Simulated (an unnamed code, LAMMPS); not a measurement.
# Liquid dimethyl carbonate at 300 K (180 atoms): cheaper and dearer calculations compared

One fixed geometry of liquid dimethyl carbonate at 300 K (180 atoms) is solved on a ladder of settings. A setting counts as converged where the r.m.s. difference of forces stays under 1 % of the r.m.s. force.

Main program and level: unnamed code; Kohn-Sham DFT, PBE+D4, PAW (set soft_2), plane waves.

## Step 1: Set-up

The cell holds 180 atoms: 45 C, 45 O and 90 H. Its edges and angles: a = 12.788 Å, b = 12.788 Å, c = 12.788 Å, α = 90.0°, β = 90.0°, γ = 90.0°. 15 dimethyl carbonate placed at random, at 1.07 g/cm³; overlaps pushed apart, then 10 ps at 400 K with MMFF94 bonds, angles, torsions, charges and radii (Halgren, J. Comput. Chem. 17, 490 (1996)) in harmonic and 12-6 forms. Snapshot after 20 ps at 300 K and fixed volume. The starting density is a measured one.

Limits known from the start: The network of contacts between molecules at the start is that of the classical potential that made the cell, and needn't be the one that DFT or experiment would give. Only the Γ point is sampled, in a cell whose shortest periodic width is 13 Å.

## Step 2: The classical run that made the cell

A classical potential makes the cell.

This step: classical MD, MMFF94 bonds, angles, torsions, charges and radii (Halgren, J. Comput. Chem. 17, 490 (1996)) in harmonic and 12-6 forms (LAMMPS 22 Jul 2025 - Update 4).

File in.lmp:

```
# liquid dimethyl carbonate
units real
atom_style full
boundary p p p
bond_style harmonic
angle_style harmonic
dihedral_style opls
improper_style harmonic
special_bonds lj 0 0 0.5 coul 0 0 0.75
read_data data.lmp
neigh_modify delay 0 every 1 check yes one 4000
comm_modify cutoff 12.0
timestep 0.5
thermo_style custom step time temp pe press density
thermo_modify norm yes
# push overlapping molecules apart
pair_style soft 2.6
pair_coeff * * 0.0
variable a equal ramp(1,60)
fix ad all adapt 1 pair soft a * * v_a
velocity all create 400 431931 mom yes dist gaussian
fix lim all nve/limit 0.03
fix lan all langevin 400 400 50 431932 zero yes
thermo 1000
run 3000 post no
unfix ad
pair_style lj/cut/coul/long 9.0
pair_modify mix arithmetic tail yes
pair_coeff 1 1 0.0678 3.3680   # C
pair_coeff 2 2 0.0763 3.0430   # O
pair_coeff 3 3 0.0678 3.4070   # C
pair_coeff 4 4 0.0763 2.9870   # O
pair_coeff 5 5 0.0216 2.5400   # H
kspace_style pppm 1.0e-4
# [... 17 lines left out ...]
compute msd all msd com yes
thermo 5000
fix md all nvt temp 300 300 100
run 20000 post no
print "== T300: mean square displacement over the hold $(c_msd[4]:%.2f) A^2"
unfix md
uncompute msd
write_dump all custom T300.dump id type xs ys zs modify sort id
```

On the command line:

```
$ lmp -in in.lmp -log none -nocite
```

Numbers of over 12 decimals in the logs are rounded to 6 here.

Log:

```text
LAMMPS (22 Jul 2025 - Update 4)
Reading data file ...
  orthogonal box = (0 0 0) to (12.78752 12.78752 12.78752)
  180 atoms
  orthogonal box = (0 0 0) to (12.78752 12.78752 12.78752)
  165 bonds
  255 angles
  150 dihedrals
  15 impropers
   Step          Time           Temp          PotEng         Press         Density
         0   0              400            0.52510446     3133.5727      1.0730009
      1000   500            386.97776      1.3189699      9980.6574      1.0730009
      2000   1000           349.17594      1.3364525      19296.153      1.0730009
      3000   1500           385.45002      1.3806443      11272.062      1.0730009
[... 29 lines left out ...]
10000 steps with 180 atoms
   Step          Time           Temp          PotEng         Press         Density
[... 4 lines left out ...]
5000 steps with 180 atoms
   Step          Time           Temp          PotEng         Press         Density
[... 2 lines left out ...]
     25000   24000          283.65708     -2.9341718      4733.9008      1.0730009
     30000   29000          311.30148     -2.9537867      1410.6893      1.0730009
     35000   34000          290.77395     -2.921769      -1220.6133      1.0730009
     37000   36000          331.1973      -2.8824193     -854.26015      1.0730009
20000 steps with 180 atoms
== T300: mean square displacement over the hold 20.73 A^2
```

The input also reads data.lmp (atoms, bonds and types; not printed here).

## Step 3: Plane-wave single point

The first run fixes the reference, at a cutoff of 420 eV.

File input.yaml:

```yaml
crystal:
  lattice:
    - [12.78752, 0.0, 0.0]
    - [0.0, 12.78752, 0.0]
    - [0.0, 0.0, 12.78752]
  atoms:
    - { symbol: C, position: [0.01709, 0.3058, 0.42204] }
    - { symbol: O, position: [0.93797, 0.28566, 0.49525] }
    - { symbol: C, position: [0.86571, 0.36495, 0.50357] }
    - { symbol: O, position: [0.86968, 0.44788, 0.45891] }
    - { symbol: O, position: [0.79323, 0.33843, 0.57443] }
    - { symbol: C, position: [0.7189, 0.41598, 0.5961] }
    - { symbol: H, position: [0.0892, 0.26062, 0.44032] }
    - { symbol: H, position: [0.98954, 0.27662, 0.34779] }
    - { symbol: H, position: [0.03317, 0.39049, 0.41146] }
    - { symbol: H, position: [0.72512, 0.48791, 0.54656] }
    - { symbol: H, position: [0.72128, 0.42369, 0.6854] }
    - { symbol: H, position: [0.64349, 0.3773, 0.58557] }
    - { symbol: C, position: [0.65453, 0.94166, 0.92372] }
    - { symbol: O, position: [0.6447, 0.01081, 0.8391] }
    - { symbol: C, position: [0.71908, 0.99856, 0.76629] }
    - { symbol: O, position: [0.77721, 0.925, 0.75276] }
    - { symbol: O, position: [0.72316, 0.09223, 0.71464] }
    - { symbol: C, position: [0.80971, 0.10716, 0.64676] }
    - { symbol: H, position: [0.65753, 0.86156, 0.89492] }
    - { symbol: H, position: [0.72388, 0.96145, 0.96956] }
    - { symbol: H, position: [0.58514, 0.94672, 0.97208] }
    - { symbol: H, position: [0.8744, 0.14939, 0.68387] }
    - { symbol: H, position: [0.79763, 0.14865, 0.57317] }
    - { symbol: H, position: [0.83064, 0.02725, 0.62196] }
    - { symbol: C, position: [0.5295, 0.59832, 0.03633] }
    - { symbol: O, position: [0.43961, 0.6627, 0.03398] }
    - { symbol: C, position: [0.44038, 0.73807, 0.10432] }
    - { symbol: O, position: [0.51218, 0.76373, 0.16134] }
    - { symbol: O, position: [0.34316, 0.78247, 0.10568] }
    - { symbol: C, position: [0.33384, 0.86996, 0.16917] }
    - { symbol: H, position: [0.51756, 0.53374, 0.9776] }
    - { symbol: H, position: [0.59623, 0.64456, 0.00687] }
    [... 142 atom lines left out ...]
    - { symbol: H, position: [0.51144, 0.33526, 0.3082] }
    - { symbol: H, position: [0.56812, 0.20848, 0.32752] }
    - { symbol: H, position: [0.53027, 0.28706, 0.4382] }
    - { symbol: H, position: [0.78924, 0.40101, 0.09676] }
    - { symbol: H, position: [0.88459, 0.31196, 0.14635] }
    - { symbol: H, position: [0.90368, 0.44915, 0.16017] }
kpoints:
  mp_grid: { grid: [1, 1, 1] }
hamiltonian:
  xc: pbe
  dispersion: d4
scf:
  occupations: { method: fermi_dirac, width: 0.05 }
output:
  forces: true
  stress: true
  populations: true
  dos:
    method: { smearing: { sigma: 0.08 } }
    de: 0.1
    projected: { site_lists: { C: [C], H: [H], O: [O] } }
  eigenvalues: true
  write_density: true
  write_potential: true
  volumetric_format: npy
  elf: true
```

On the command line:

```
$ dft run input.yaml --threads 8 --pin off --max-ram 15872MiB --backend cpu --events-out ev --progress --plain --runs-dir out
```

Log:

```text
Engine: dft, x86_64-unknown-linux-gnu
Pseudopotentials: kind: paw
Pseudopotential: C, paw, valence charge 4, recommended cutoff 420 eV (normal), C.paw
Pseudopotential: O, paw, valence charge 6, recommended cutoff 420 eV (normal), O.paw
Pseudopotential: H, paw, valence charge 1, recommended cutoff 420 eV (normal), H.paw
[... 5 lines on functional and potentials left out ...]
Crystal: 180 atoms, lattice volume = 2091.024 Å³
Basis set: ecut = 420 eV, 40747 PW (Γ), exchange–correlation on 180×180×180 points (8 copies of the dense FFT grid, shifted against one another)
Bands: 450, of which v1, the nominal top of the filled ones, is band 270 counted from 1 (269 counted from 0)
Symmetry: 1 space group operations
Space group: P1 (ITA 1), of the structure as read, at distance tolerance 1.3e-4 Å
k-points: 1
[... 7 lines on functional and potentials left out ...]
Initial density: superposition of atomic densities (neutral atoms: chi_scale 0, normalization atom), corrected by the library's trained network
Initial wavefunctions: pseudopotential atomic-orbital guess
Functional: x = pbe(κ = 0.804, μ = 0.219515), c = pbe(β = 0.066725)
SCF iter   1: F=—  HF=-38244.192901 eV  |F-HF|=—  |Δ(HF+E_count)|=         —  Δρ=4.28e-3  dr2=3.53e-1  ethr=1.77e-3  ⟨swp⟩=6.0  Hψ=2036  notcnv=0  defer=28
preconditioner: auto → Resta (q_TF=auto, 2.177 Å⁻¹)  ε∞=2.3  [insulator: Δε(μ)=5.373 eV  Ē_g=16.738 eV  σ=0.050 eV  W_gap=1.00  n_scr=364 (ndim 8)  ℏωp=18.9 eV  f_vac=0.299  D(μ)=0.00/eV (n_scr^D=0)  ε∞_Penn≈2.3]
SCF iter   2: F=—  HF=-38244.161607 eV  |F-HF|=—  |Δ(HF+E_count)|=   3.13e-2  Δρ=2.09e-3  dr2=7.88e-2  ethr=6.53e-5  ⟨swp⟩=2.0  Hψ=651  notcnv=0  defer=176
SCF iter   3: F=—  HF=-38244.179456 eV  |F-HF|=—  |Δ(HF+E_count)|=   1.78e-2  Δρ=1.28e-3  dr2=3.37e-2  ethr=1.46e-5  ⟨swp⟩=2.0  Hψ=540  notcnv=0  defer=176
SCF iter   4: F=—  HF=-38244.175523 eV  |F-HF|=—  |Δ(HF+E_count)|=   3.93e-3  Δρ=3.43e-4  dr2=3.09e-3  ethr=6.25e-6  ⟨swp⟩=2.0  Hψ=536  notcnv=0  defer=176
SCF iter   5: F=—  HF=-38244.175451 eV  |F-HF|=—  |Δ(HF+E_count)|=   7.15e-5  Δρ=1.53e-4  dr2=5.70e-4  ethr=5.72e-7  ⟨swp⟩=2.0  Hψ=507  notcnv=0  defer=176
SCF iter   6: F=—  HF=-38244.175368 eV  |F-HF|=—  |Δ(HF+E_count)|=   8.31e-5  Δρ=7.63e-5  dr2=1.12e-4  ethr=1.06e-7  ⟨swp⟩=2.0  Hψ=542  notcnv=0  defer=176
SCF iter   7: F=—  HF=-38244.175353 eV  |F-HF|=—  |Δ(HF+E_count)|=   1.57e-5  Δρ=2.33e-5  dr2=1.02e-5  ethr=2.07e-8  ⟨swp⟩=2.0  Hψ=534  notcnv=0  defer=176
SCF iter   8: F=—  HF=-38244.175912 eV  |F-HF|=—  |Δ(HF+E_count)|=   5.60e-4  Δρ=1.28e-5  dr2=2.98e-6  ethr=1.88e-9  ⟨swp⟩=2.0  Hψ=716  notcnv=0  defer=176
SCF iter   9: F=—  HF=-38244.175912 eV  |F-HF|=—  |Δ(HF+E_count)|=   2.41e-7  Δρ=3.19e-6  dr2=2.12e-7  ethr=5.52e-10  ⟨swp⟩=2.0  Hψ=535  notcnv=0  defer=176
SCF iter  10: F=-38244.175912 eV  HF=-38244.175912 eV  |F-HF|=2.05e-8  |Δ(HF+E_count)|=   3.59e-8  Δρ=1.62e-6  dr2=5.15e-8  ethr=1.85e-11  ⟨swp⟩=18.0  Hψ=3764  notcnv=0
SCF 1 converged in 10 iterations: F = -38244.175912 eV  dr2 = 5.15e-8
  greatest PAW one-centre occupation: 0.879 electrons in one spin orbital (limit 2), on the O atom at site 75 (counted from 0), in its partial waves of l = 0
WARN: The input density's exchange-correlation potential varies sharply where the density is thin. Do not read a vacuum level from v_tot or v_xc, or from such a field of the output density. On a cell that repeats whose density bears no net charge and no dipole along the vacuum's axis use v_es (v_loc + v_h of the components); [...]
SCF converged after 10 iterations
Free energy (F): -38244.175912 eV
Harris-Foulkes:  -38244.175912 eV  (|F-HF|=2.05e-8)
Internal energy: -38244.175912 eV  (E = F + TS)
E sigma→0 (E₀):  -38244.175912 eV
Fermi energy:    0.815851 eV
--- Per-component energies (eV) ---
  E_band       = -4952.768116
  E_kinetic    = 13200.916823
  E_local      = -47787.304647  (includes V_loc(G=0)·N_el)
  E_nonlocal   = 3538.075796
  E_hartree    = 17987.006312
  E_xc         = -6244.329060
  E_vxc        = -7891.709156  (∫ρ·V_xc dr)
  E_paw        = -11642.659998  (= ΣΔE_a)
  E_vpaw       = -1986.745068  (= ΣTr[D̂ρ^β])
  E_aug_tail   = -0.012909  (compensation charges beyond the density's cutoff)
  E_ewald      = -7288.354976
  E_disp       = -7.513252  (pairwise vdW)
  E_smearing   = -0.000000  (= −TS)
  E_closure    = 0.000000  (closes the sum)
  Σ components = -38244.175912   (vs F -38244.175912, Δ=0.00e0)
--- Forces (eV/Å), atoms counted from 1 ---
  atom   1  C      1.10221714     0.13304714    -0.94583043
  atom   2  O     -1.10653203     0.35783108     1.12429586
  atom   3  C      0.48709009    -0.00986926     0.35742407
  atom   4  O      0.31925089     0.28324470    -0.28862469
  atom   5  O      1.32895110    -0.93639515    -0.66807041
  atom   6  C     -1.33053630     0.37820245     1.70550605
  atom   7  H     -0.51721865     0.31719937     0.32759519
  atom   8  H     -0.04951839    -0.13709299    -0.79056576
  atom   9  H     -0.02814339    -0.47733152     0.31184792
  atom  10  H      0.13041320    -0.70869819     0.81498631
  atom  11  H      0.12534653     0.69178143    -1.38567445
  atom  12  H     -0.32466328     0.20385223    -0.38760798
  atom  13  C      0.09060904    -1.02107407     0.74095671
  atom  14  O     -0.06835447     0.57096820    -0.61181510
[...]
atom 179  H      0.32272993    -0.73686358    -0.06571037
  atom 180  H     -0.03427972    -0.29609719    -0.03158990
  max |Σ_I F_I| component: 9.44e-5 eV/Å
--- Stress (GPa, compression-positive) ---
       -0.258140      -0.837759      -0.028328
       -0.837758       0.683370      -0.173341
       -0.028329      -0.173342       0.054110
  P = ⅓ Tr σ = 0.1598 GPa (1.598 kbar)
--- Band table (eV) ---
  k-point 0: bands = ["-24.3140", "-24.2525", "-24.2255", "-24.1088", [... 434 levels ...], "10.2934", "10.3671", "10.3898", "10.4146", "10.4438", "10.4596", "10.4988", "10.5248", "10.5922", "10.6294", "10.6311", "10.6674"]
--- Löwdin populations: 180 sites ---
  site symbol       q [e]
     0      C      4.2170
     1      O      6.2851
     2      C      3.2966
[...]
179      H      0.7872
  spilling = 0.013861 (of n_electrons = 540.000000)
```

Wall time 17 s (8 threads of Intel Xeon Platinum 8488C (Sapphire Rapids), shared host); peak memory 2.9 GiB; 1.9 min of CPU time.

The program notes that the exchange-correlation potential is rough where the density is thin.

Numbers from this run:

| Property | Result |
| --- | --- |
| free energy | -38244.1759 eV |
| free energy per atom | -212.4676 eV/atom |
| SCF cycles | 10 |
| pressure | 0.1598 GPa |
| r.m.s. force component | 0.8479 eV/Å |
| longest force | 4.012 eV/Å |
| Fermi energy | 0.8159 eV |
| gap (highest filled to lowest empty level) | 5.304 eV |
| spilling of the projection | 0.01386 |

The r.m.s. force component of 0.85 eV/Å and the pressure of 0.16 GPa set the scale for the differences below.

## Step 4: Norm-conserving potentials (1240 eV)

The potentials are swapped, which tests an error that a higher cutoff doesn't remove. Both sets freeze the same number of core electrons. Besides, the cutoff goes from 420 to 1240 eV.

This step: Kohn-Sham DFT, PBE+D4, norm-conserving pseudopotentials, plane waves (unnamed code).

input.yaml, the sections that differ from step 3:

```yaml
hamiltonian:
  xc: pbe
  dispersion: d4
  pseudopotentials: { kind: nc }
output:
  forces: true
  stress: true
  populations: true
  dos:
    method: { smearing: { sigma: 0.15 } }
    de: 0.1
    projected: { site_lists: { C: [C], H: [H], O: [O] } }
  eigenvalues: true
# crystal, kpoints, scf: as in step 3
```

Log:

```text
[...]
Crystal: 180 atoms, lattice volume = 2091.024 Å³
Basis set: ecut = 1240 eV, 207013 PW (Γ), exchange–correlation on 300×300×300 points (8 copies of the dense FFT grid, shifted against one another)
Bands: 450, of which v1, the nominal top of the filled ones, is band 270 counted from 1 (269 counted from 0)
Symmetry: 1 space group operations
[...]
k-points: 1
[...]
SCF iter   1: F=—  HF=-29788.313261 eV  |F-HF|=—  |Δ(HF+E_count)|=         —  Δρ=1.18e-1  dr2=2.82e2  ethr=3.10e-3  ⟨swp⟩=6.0  Hψ=2345  notcnv=0  defer=95
[...]
SCF iter  12: F=—  HF=-29688.395224 eV  |F-HF|=—  |Δ(HF+E_count)|=   1.18e-6  Δρ=4.37e-6  dr2=3.72e-7  ethr=6.41e-10  ⟨swp⟩=2.0  Hψ=536  notcnv=0  defer=176
SCF iter  13: F=-29688.395224 eV  HF=-29688.395224 eV  |F-HF|=3.07e-8  |Δ(HF+E_count)|=   1.24e-7  Δρ=1.67e-6  dr2=5.51e-8  ethr=1.85e-11  ⟨swp⟩=22.0  Hψ=4583  notcnv=0
SCF 1 converged in 13 iterations: F = -29688.395224 eV  dr2 = 5.51e-8
SCF converged after 13 iterations
Free energy (F): -29688.395224 eV
[...]
Internal energy: -29688.395224 eV  (E = F + TS)
E sigma→0 (E₀):  -29688.395224 eV
Fermi energy:    0.808840 eV
[...]
Σ components = -29688.395224   (vs F -29688.395224, Δ=0.00e0)
--- Forces (eV/Å), atoms counted from 1 ---
  atom   1  C      1.12772192     0.12235918    -0.96951870
  atom   2  O     -1.11962051     0.37628993     1.12424099
  atom   3  C      0.47632050     0.02639917     0.34558290
  atom   4  O      0.32084953     0.22218397    -0.25502312
[...]
atom 180  H     -0.04038381    -0.30227048    -0.03079775
  max |Σ_I F_I| component: 1.25e-4 eV/Å
--- Stress (GPa, compression-positive) ---
       -0.316980      -0.852186      -0.044560
       -0.852186       0.644385      -0.168435
       -0.044560      -0.168435       0.021276
  P = ⅓ Tr σ = 0.1162 GPa (1.162 kbar)
--- Band table (eV) ---
[...]
--- Löwdin populations: 180 sites ---
  site symbol       q [e]
     0      C      4.1870
     1      O      6.2884
     2      C      3.2851
[...]
179      H      0.7941
  spilling = 0.014361 (of n_electrons = 540.000000)
```

Run time: 77 s. Hardware: 8 threads; peak memory 11 GiB; 9.3 min of CPU time.

Forces differ from the reference by 18 meV/Å r.m.s., 2.1 % of their size; the pressure by -0.044 GPa. It took 77 s and 13 cycles; the reference's time can't be set against it, since the two runs asked for unlike analyses.

[end of part 1 of 4]

[Logs are printed without paths, hosts, clocks, repeated set-up lines and the standing remarks that a program may print on its own settings, such as how far it seeks lower states.]

[Hosts, paths, dates, database ids (printed as entryN), source tags and the programs' standing remarks are cut or masked in the printed files.]

[The MMFF94 radii named for the starting cell were scaled by 0.96; in molecules described by MMFF94, hydrogen bound to N, O or S took a small fixed 12-6 site in their place.]
